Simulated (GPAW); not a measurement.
CuCl (R3m), treated twice.

```
Cu Cl
1.0
     1.91716    1.10687    3.06856
    -1.91716    1.10687    3.06856
     0.00000   -2.21374    3.06856
Cu Cl
1 1
Direct
  0.98729 0.98729 0.98729
  0.24571 0.24571 0.24571
```

The cell and positions are those that the Materials Project relaxed with its own functionals (PBE, PBE+U or r2SCAN), kept fixed. This is not the form that CuCl usually takes at ambient conditions.

The first (GPAW, G0W0 on LDA, PAW, 4×4×4 mesh, 116 bands, screening to 120 eV, Godby-Needs plasmon pole) moved the gap on the mesh from 0.41 eV to 1.51 eV.

**Question.** What gap does the second give (GPAW, one-shot Hartree-Fock on LDA, PAW, 4×4×4 mesh, static)?

12.50 eV, that is +10.99 eV from the first. Without screening, exchange opens the gap far too much.

The 4×4×4 mesh is coarse for this cell, which bears on the long-range parts of exchange and screening.

Wall times in the study that this comes from, which may hold more runs than are used here (GPAW, CuCl, 2 atoms, cutoff 600 eV), all on 4 MPI ranks of Arm Neoverse V2, shared host:

| run | level | k-mesh | bands | screening cutoff | frequencies | wall time |
| --- | --- | --- | --- | --- | --- | --- |
| SCF | LDA | 8×8×8 | – | – | – | 7.5 s |
| states at fixed density | LDA | 4×4×4 | 260 | – | – | 12 s |
| G0W0 | LDA | 4×4×4 | 116 | 120 eV | plasmon pole | 30 s |
| hybrid levels | Hartree-Fock on LDA | 4×4×4 | – | – | – | 2.2 s |

Each time is that of one step. Some steps read the files of earlier runs, which need not all be listed here.

[Paths, hosts, dates, memory and timing lines, banners, echoed tables and standing remarks are left out of the program output.]

[Logs are printed without paths, hosts, clocks, repeated set-up lines and the standing remarks that a program may print on its own settings, such as how far it seeks lower states.]

[Runs of the session that timed out or met a known fault of the program may be left out.]

[Hosts, paths, dates, database ids (printed as entryN), source tags and the programs' standing remarks are cut or masked in the printed files.]
